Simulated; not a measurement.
## Which settings matter for the resistivity of TaC (Fm-3m)

One setting at a time: how far do λ and ρ(300 K) of TaC (Fm-3m) move?

Program: an electronic-structure code. Level of theory: DFT PBE, scalar-relativistic, plane waves, PAW; PAW set soft_1. Results are calculated unless marked as measured.

The experiments to compare with:

“Superconductivity in centrosymmetric topological superconductor candidate TaC” (2021, arxiv:2102.02003) reports for TaC, by specific heat (single crystal grown from Co flux, possibly slightly carbon deficient): Sommerfeld coefficient γ (normal-state coefficient of the superconducting part, from s-wave fit …) 2.21 mJ/(mol K²).

### 1. The structure

The structure is cubic, space group Fm-3m (No. 225). Conventional cell: a = 4.446 Å, b = 4.446 Å, c = 4.446 Å, α = 90.00°, β = 90.00°, γ = 90.00°. Nearest to Ta lie 6 C at 2.22 Å. Nearest to C lie 6 Ta at 2.22 Å. Farther neighbours are not listed.

### 2. Relaxation

Lattice constant and positions set the bands and the force constants, so the cell is relaxed first.

Input file input.yaml:

```yaml
crystal:
  lattice:
    - [0.0, 2.223, 2.223]
    - [2.223, 0.0, 2.223]
    - [2.223, 2.223, 0.0]
  atoms:
    - { symbol: Ta, position: [0.0, 0.0, 0.0] }
    - { symbol: C, position: [0.5, 0.5, 0.5] }
kpoints:
  mp_grid: { grid: [12, 12, 12] }
hamiltonian:
  xc: pbe
  pseudopotentials: { kind: paw, paw: { folder: soft_1 } }
scf:
  occupations: { method: gaussian, width: 0.1 }
output:
  forces: true
  stress: true
  eigenvalues: true
relax:
  adjacent_minimum: "off"
  f_tol: 0.005
  max_steps: 80
  cell: { stress_tol: 0.05 }
```

Run with:

```sh
$ dft run input.yaml --threads 16 --pin off --max-ram 92160MiB --backend cuda --events-out ev --progress --plain --runs-dir out --max-vram 78GiB
```

Numbers of over 12 decimals in the logs are rounded to 6 here.

The log of the run:

```text
[the first part of the log is left out]
  E_hartree    = 197.726072
  E_xc         = -369.203151
  E_vxc        = -292.925208  (∫ρ·V_xc dr)
  E_paw        = -8404.609719  (= ΣΔE_a)
  E_vpaw       = -110.726682  (= ΣTr[D̂ρ^β])
  E_aug_tail   = 0.000121  (compensation charges beyond the density's cutoff)
  E_ewald      = -1546.745241
  E_smearing   = -0.005119  (= −TS)
  E_closure    = -0.000000  (closes the sum)
  Σ components = -10185.373122   (vs F -10185.373122, Δ=0.00e0)
--- Forces (eV/Å), atoms counted from 1 ---
  atom   1  Ta     0.00000000     0.00000000    -0.00000000
  atom   2  C     -0.00000000     0.00000000    -0.00000000
  max |Σ_I F_I| component: 3.76e-29 eV/Å
--- Stress (GPa, compression-positive) ---
        0.026502       0.000000      -0.000000
        0.000000       0.026502       0.000000
       -0.000000      -0.000000       0.026502
  P = ⅓ Tr σ = 0.0265 GPa (0.265 kbar)
--- Band table (eV; the first three rows and the last of 72) ---
  k-point 0: bands = ["-49.1686", "-15.4199", "-15.4199", "-15.4199", "4.9119", "18.3216", "18.3216", "18.3216", "19.1230", "19.1230", "19.1230", "20.2768", "20.2768"]
  k-point 1: bands = ["-49.1657", "-15.4683", "-15.4248", "-15.4248", "5.1029", "17.3912", "17.7906", "17.7906", "18.8018", "18.8018", "19.6426", "21.5100", "21.5100"]
  k-point 2: bands = ["-49.1577", "-15.5982", "-15.4380", "-15.4380", "5.6503", "15.9400", "16.5974", "16.5974", "19.2563", "19.2563", "20.1311", "23.3582", "23.3582"]
  k-point 71: bands = ["-49.1106", "-15.8444", "-15.8444", "-15.6678", "7.8695", "14.3832", "14.6686", "14.6686", "21.2070", "21.2070", "23.6621", "24.4952", "25.8639"]
--- Relaxed structure (4 steps of the walk, 4 accepted, 1 SCFs on fresh bases) ---
  F+E_penalty+E_count = -10185.37312159 eV   max|allowed force component| = 2.551e-29 eV/Å   (the final SCF, on the basis selected at the relaxed cell)
  cell:  # Å, volume = 22.4151 Å³
    - [0, 2.237879, 2.237879]
    - [2.237879, 0, 2.237879]
    - [2.237879, 2.237879, 0]
  atoms:
    - { symbol: Ta, position: [0, 0, 0] }
    - { symbol: C, position: [0.5, 0.5, 0.5] }
```

Elapsed: 2.5 s, on 1 × NVIDIA GB200 with 16 threads of Arm Neoverse V2, shared host; peak memory 1.1 GiB; 7 s of CPU time.

The steps of the relaxation:

```
step  energy less that of the first step (eV)  largest force component (eV/Å)  pressure (GPa)  volume (Å³)
   1                                   0.0000                          0.0000            6.80        21.97
   2                                  -0.0057                          0.0000           -3.53        22.66
   3                                  -0.0087                          0.0000           -0.11        22.42
   4                                  -0.0087                          0.0000            0.00        22.42
   5                                  -0.0093                          0.0000            0.03        22.42
```

The log counts 1 steps on a newly chosen plane-wave basis, not all of them marked here; energy and pressure can jump at such steps.

```
conventional cell, symmetrised  before  after  change
                         a (Å)   4.446  4.476  +0.7 %
                         b (Å)   4.446  4.476  +0.7 %
                         c (Å)   4.446  4.476  +0.7 %
              volume (Å³/atom)   10.99  11.21  +2.0 %
```

Final coordinates:

```
Ta C
1.0
     0.00000    2.23788    2.23788
     2.23788    0.00000    2.23788
     2.23788    2.23788    0.00000
Ta C
1 1
Direct
  0.00000 0.00000 0.00000
  0.50000 0.50000 0.50000
```

This step gave:

```yaml
pressure: 0.02650 GPa
volume_per_atom: 11.21 Å³/atom
metallic_on_mesh: yes
gap_on_the_k_mesh: 0 eV
```

The largest force is now zero by symmetry and the largest stress component 0.027 GPa, small enough for phonons.

### 3. Electron–phonon run: k mesh 16×16×16

The k mesh carries the ground state and the response; it alone departs from the middle rung (q 4×4×4, k 12×12×12, scattering 16×16×16, Methfessel–Paxton 0.2 eV or Gaussian 0.15 eV for a magnet, default cutoff).

Input file input.yaml:

```yaml
crystal:
  lattice:
    - [0.0, 2.2378791417, 2.2378791417]
    - [2.2378791417, 0.0, 2.2378791417]
    - [2.2378791417, 2.2378791417, 0.0]
  atoms:
    - { symbol: Ta, position: [0.0, 0.0, 0.0] }
    - { symbol: C, position: [0.5, 0.5, 0.5] }
kpoints:
  mp_grid: { grid: [16, 16, 16] }
hamiltonian:
  xc: pbe
  pseudopotentials: { kind: paw, paw: { folder: soft_1 } }
scf:
  occupations: { method: methfessel_paxton, width: 0.2 }
output:
  eigenvalues: true
phonons:
  method: dfpt
  qmesh: [4, 4, 4]
  temperatures: { t_max: 1000, t_step: 50 }
  qpath:
    path:
      - [[0.0, 0.0, 0.0], [0.5, 0.0, 0.5], [0.625, 0.25, 0.625]]
      - [[0.375, 0.375, 0.75], [0.0, 0.0, 0.0], [0.5, 0.5, 0.5], [0.5, 0.25, 0.75], [0.5, 0.0, 0.5]]
    npoints: 6
  electrical_resistivity:
    mesh: [16, 16, 16]
    temperatures: [20.0, 50.0, 80.0, 100.0, 150.0, 200.0, 273.0, 300.0, 400.0, 500.0, 600.0, 800.0]
  superconductivity: { mesh: [16, 16, 16], eliashberg_equations: false }
```

The log of the run:

```text
[...]
Crystal: 2 atoms, lattice volume = 22.415 Å³
Basis set: ecut = 420 eV, 411 PW (Γ), exchange–correlation on 48×48×48 points (8 copies of the dense FFT grid, shifted against one another)
Bands: 13, of which v1, the nominal top of the filled ones, is band 9 counted from 1 (8 counted from 0)
Symmetry: 48 space group operations
k-points: 145 of 4096
[...]
SCF iter   1: F=—  HF=-10186.337175 eV  |F-HF|=—  |Δ(HF+E_count)|=         —  Δρ=1.09e-1  dr2=3.83e0  ethr=3.10e-3  ⟨swp⟩=5.0  Hψ=21211  notcnv=0
automatic band count: the SCF goes on with 17 bands, as 13 were too few: they end inside the smearing window of the response
[...]
SCF iter   2: F=—  HF=-10185.922479 eV  |F-HF|=—  |Δ(HF+E_count)|=   4.15e-1  S|Δr|=    0.00e0  Δρ=8.18e-2  dr2=2.16e0  ethr=3.10e-3  ⟨swp⟩=1.8  Hψ=3819  notcnv=0  defer=125
[...]
SCF iter   9: F=-10185.377575 eV  HF=-10185.377575 eV  |F-HF|=0.00e0  |Δ(HF+E_count)|=    0.00e0  S|Δr|=    0.00e0  Δρ=2.04e-8  dr2=5.96e-14  ethr=1.00e-12  ⟨swp⟩=9.2  Hψ=10817  notcnv=0
SCF 1 converged in 9 iterations: F = -10185.377575 eV  dr2 = 5.96e-14
[...]
phonons: the bands overlap, so this run is a metal and interpolates without the dipole-dipole term. If the crystal is really an insulator or semiconductor, its LO-TO splitting is missing
[...]
NSCF: frozen V_eff on 145 k-points, pencils in batches of 32, up to order 68
[...]
NSCF: frozen V_eff on 145 k-points
[...]
DFPT response loops at q = (0, 0, 0) (fractional): preconditioner auto → Kerker (q_TF=auto, 2.605 Å⁻¹) (partly filled bands, converged f_vac=0.000); β = 1.00, the filter's whole step (`scf.mixing.beta` (0.50) is not read by the response loops under this deck's `scf.mixing.preconditioner`; to damp them name `kerker` or `kerker_dos`, under which they read `scf.mixing.beta`, and type it under 1.00, their step now; both keys bind the ground state too); Anderson in place of MSR1; while a model of the screening serves, it and β = 1 on shorter waves in the place of filter and β
[...]
SCF 2 converged in 9 iterations: F = -10185.377575 eV  dr2 = 5.52e-14
[...]
SCF converged after 9 iterations
[...]
Hall coefficient in a weak field at 20 K (a third of the trace): -1.179e-10 m³/C (as a tensor it moves by 8.9 % between the two finest meshes); by each state's relaxation time: -1.247e-10 m³/C; by a constant relaxation time: -1.030e-10 m³/C
  mean free path at 50 K (of a tensor a third of its trace): 144 nm by what each carries, 104 by the Fermi surface alone
[...]
the resistivity times a path that all electrons share, by the Fermi surface of the deck's mesh alone (a third of the trace): 7.087e-16 Ω·m²
  not converged in the mesh (λ; λ_tr; the resistivity at 20 K by 7.44 %; the resistivity at 50 K by 5.41 %; the resistivity at 80 K by 3.27 %; the resistivity at 100 K by 2.19 %): between neighbouring meshes, the two finest first, λ moves by 2.12 % and 2.93 %, λ_tr by 3.89 % and 1.96 % and the resistivity by up to 7.44 % and 26.72 %; an estimate, no bound, puts it up to 2.9e-7 % above the Boltzmann equation's exact value after up to 6 iterations (at most 30 are made, fewer where the estimate is under 1.0e-6 % of each spin channel's own resistivity)
  vibrations of 64 cells: unjudged by the run; compare a larger repeat
  the changes of the potential over all sites missed a rigid shift's by 0.00 % (the site terms' by 0.00 %)
  at the force constants' own smearing the fine mesh and the k-points of their solves give squared frequencies that differ by 28.2 % of the larger at the most, at (0, 0, -0.5)
--- Superconductivity: potentials and phonons of a 4×4×4 supercell ---
  pairing by harmonic phonons, in the closed forms alone; spin fluctuations are left out, and so is spin–orbit coupling
           mesh         λ    ħω_log (meV)  μ* declared at (meV)
       16×16×16    0.7994          21.433               37.695
          8×8×8    0.7825          21.693               37.741
          4×4×4    0.8055          21.268               36.748
  λ by the species' shares of the modes' patterns: Ta 0.6210, C 0.1784
  transition temperature on the deck's mesh (K), isotropic and anisotropic, restricted to the Fermi surface (FSR) and over the full bandwidth (FBW), and the last with the density of states resolved in a narrower window:
        μ*   McMillan   Allen–Dynes      iso. FSR      iso. FBW    aniso. FSR    aniso. FBW  narrow window
      0.08     13.211        14.017             -             -             -             -              -
      0.10     11.639        12.276             -             -             -             -              -
      0.12     10.129        10.631             -             -             -             -              -
      0.13      9.401         9.845             -             -             -             -              -
      0.14      8.692         9.084             -             -             -             -              -
      0.16      7.338         7.641             -             -             -             -              -
      0.20      4.921         5.094             -             -             -             -              -
  not judged without the Eliashberg equations: between neighbouring meshes, the two finest first, λ moves by 2.12 % and 2.93 %
  vibrations of 64 cells: unjudged by the run; compare a larger repeat
[...]
```

Run time: 24 s. Hardware: 1 × NVIDIA GB200 with 16 threads; peak memory 3.9 GiB; 2.4 min of CPU time.

Numbers from this step:

* zero point energy: 0.1380 eV/cell
* share of imaginary modes in the plain interpolation between solved wavevectors: 0
* highest frequency, solved or plainly interpolated: 677.8 cm⁻¹
* Debye temperature (second moment): 817 K
* resistivity at 300 K: 16.35 μΩ cm
* coupling constant λ: 0.7994
* density of states at the Fermi level: 0.3142 states/eV a spin and cell
* log mean phonon energy ħω_log: 21.43 meV
* transport coupling constant λ_tr: 1.052, 1.052, 1.052 (xx, yy, zz)
* Drude plasma energy: 8.169, 8.169, 8.169 eV (xx, yy, zz)
* resistivity times mean free path: 7.087, 7.087, 7.087 × 10⁻¹⁶ Ω m² (xx, yy, zz)
* second-moment phonon energy ħω₂: 37.70 meV
* coupling λ by branch: 0.283, 0.177, 0.163, 0.0553, 0.0545, 0.0667 (branches by rank of frequency)

Solved on the 4×4×4 mesh alone; all other wavevectors are interpolated. The phonon branches at the labelled points (cm⁻¹):

```
    point  branch 1  branch 2  branch 3  branch 4  branch 5  branch 6
        Γ         0         0         0       541       541       541
  halfway       116       116       148       556       556       648
        X       150       150       172       581       581       617
  halfway       148       158       170       590       592       608
        U       135       163       164       587       606       617
jump to K       135       163       164       587       606       617
  halfway        99       128       153       557       597       648
        Γ         0         0         0       541       541       541
  halfway       103       103       164       580       580       629
        L        91        91       149       618       618       678
  halfway       115       133       163       602       608       645
        W       133       163       163       587       587       622
  halfway       146       160       168       588       601       603
        X       150       150       172       581       581       617
```

The phonon branches as a text plot (rows in cm⁻¹):

```
    664 |                    **              *********
    635 |     ******       **  ***          *         *****
    607 |   **      ****************         ************  ******
    579 | **    ********  ***     ****    ***            ********
    551 |*******             ***************
    522 |
    494 |
    466 |
    438 |
    410 |
    381 |
    353 |
    325 |
    297 |
    268 |
    240 |
    212 |
    184 |           ****                                      ***
    155 |     **********************        *********************
    127 |   ******       **    ***        **        *********
     99 | **               ***********      **********
     71 |   **                      **  ****
     42 | **                        **  **
     14 |*                            **
         Γ           X  U|K            Γ         L        W     X
```

The Eliashberg function α²F has structure finer than the step of the table below, so its rows give means over 2.5 meV, whole bins alone (the curve runs from 0.323 to 82.4 meV). Peaks (meV: height): α²F 13.25: 0.607, 19.07: 0.726, 74.67: 1.09, 76.61: 0.671; α²F tr 13.25: 0.961, 19.07: 0.897, 74.67: 1.30, 76.61: 0.768.

Eliashberg function α²F against phonon energy; means over each step:

```
phonon energy (meV)      α²F   α²F tr
                2.5   5.8e-5   3.9e-6
                5.0   7.1e-4   1.8e-4
                7.5  0.00228   8.9e-4
               10.0   0.0429   0.0598
               12.5    0.492    0.730
               15.0    0.487    0.708
               17.5    0.433    0.569
               20.0    0.462    0.550
               22.5  0.00913  0.00871
               25.0        0        0
               27.5        0        0
               30.0        0        0
               32.5        0        0
               35.0        0        0
               37.5        0        0
               40.0        0        0
               42.5        0        0
               45.0        0        0
               47.5        0        0
               50.0        0        0
               52.5        0        0
               55.0        0        0
               57.5        0        0
               60.0        0        0
               62.5        0        0
               65.0        0        0
               67.5    0.111   0.0840
               70.0    0.329    0.299
               72.5    0.534    0.520
               75.0    0.779    0.914
               77.5    0.521    0.624
               80.0    0.317    0.401
```

Resistivity, by row:

```
T (K)  ρ_xx (μΩ cm)      ρ_yy      ρ_zz  ρ by Ziman's lowest order, mean  ρ by relaxation times, mean  within 2 % of the coarser mesh
   20      0.005519  0.005519  0.005519                          0.02249                     0.006923                              no
   50         0.681     0.681     0.681                            1.046                       0.5901                              no
   80         2.459     2.459     2.459                            2.817                        1.895                              no
  100         3.718     3.718     3.718                            4.035                        2.826                              no
  150         6.767     6.767     6.767                            7.105                        5.147                             yes
  200         9.874     9.874     9.874                            10.29                        7.564                             yes
  273         14.58     14.58     14.58                            15.11                        11.27                             yes
  300         16.35     16.35     16.35                            16.92                        12.67                             yes
  400         22.89     22.89     22.89                             23.6                        17.85                             yes
  500         29.37     29.37     29.37                            30.22                        22.99                             yes
  600         35.79     35.79     35.79                            36.78                        28.07                             yes
  800         48.44     48.44     48.44                            49.76                        38.11                             yes
```

Some points of the scattering mesh along the symmetry lines, up to three branches each (those of largest λ), at most 39 rows; the frequencies are those of the scattering step, which can differ from the solved and plainly interpolated ones; single rows converge slowly. Mode couplings:

```
    q1      q2      q3  branch  ħω (meV)     λ_q  half width (meV)
  0.25       0    0.25       1     14.24  0.0461           0.00922
  0.25       0    0.25       3     17.78   0.241            0.0751
  0.25       0    0.25       6     79.41  0.0632             0.393
0.4375       0  0.4375       1     18.26  0.0474            0.0156
0.4375       0  0.4375       2     18.26  0.0474            0.0156
0.4375       0  0.4375       3     20.88  0.0466              0.02
 0.375   0.375    0.75       1     16.78   0.137            0.0382
 0.375   0.375    0.75       2     19.69   0.174            0.0667
 0.375   0.375    0.75       6     76.25  0.0661             0.379
 0.125   0.125    0.25       3     17.28   0.139             0.041
 0.125   0.125    0.25       4     67.71  0.0602             0.273
 0.125   0.125    0.25       6      75.4  0.0609             0.341
0.0625  0.0625  0.0625       1      4.16  0.0661           0.00113
0.0625  0.0625  0.0625       2      4.16  0.0661           0.00113
0.0625  0.0625  0.0625       3      6.27  0.0663           0.00257
0.3125  0.3125  0.3125       1     13.22   0.148            0.0255
0.3125  0.3125  0.3125       2     13.22   0.148            0.0255
0.3125  0.3125  0.3125       3      21.4    0.14            0.0631
   0.5  0.4375  0.5625       1     10.51   0.591            0.0644
   0.5  0.4375  0.5625       2     12.24   0.376            0.0556
   0.5  0.4375  0.5625       3     16.21   0.784             0.203
   0.5    0.25    0.75       1     15.84   0.456             0.113
   0.5    0.25    0.75       4     71.82  0.0677             0.345
   0.5    0.25    0.75       6     76.14  0.0924             0.529
   0.5       0     0.5       1      18.4  0.0553            0.0185
   0.5       0     0.5       2      18.4  0.0553            0.0185
   0.5       0     0.5       6     75.83  0.0427             0.242
```

(Part 1 of 6 ends here.)

[Logs are printed without paths, hosts, clocks, repeated set-up lines and the standing remarks that a program may print on its own settings, such as how far it seeks lower states.]

[Hosts, paths, dates, database ids (printed as entryN), source tags and the programs' standing remarks are cut or masked in the printed files.]
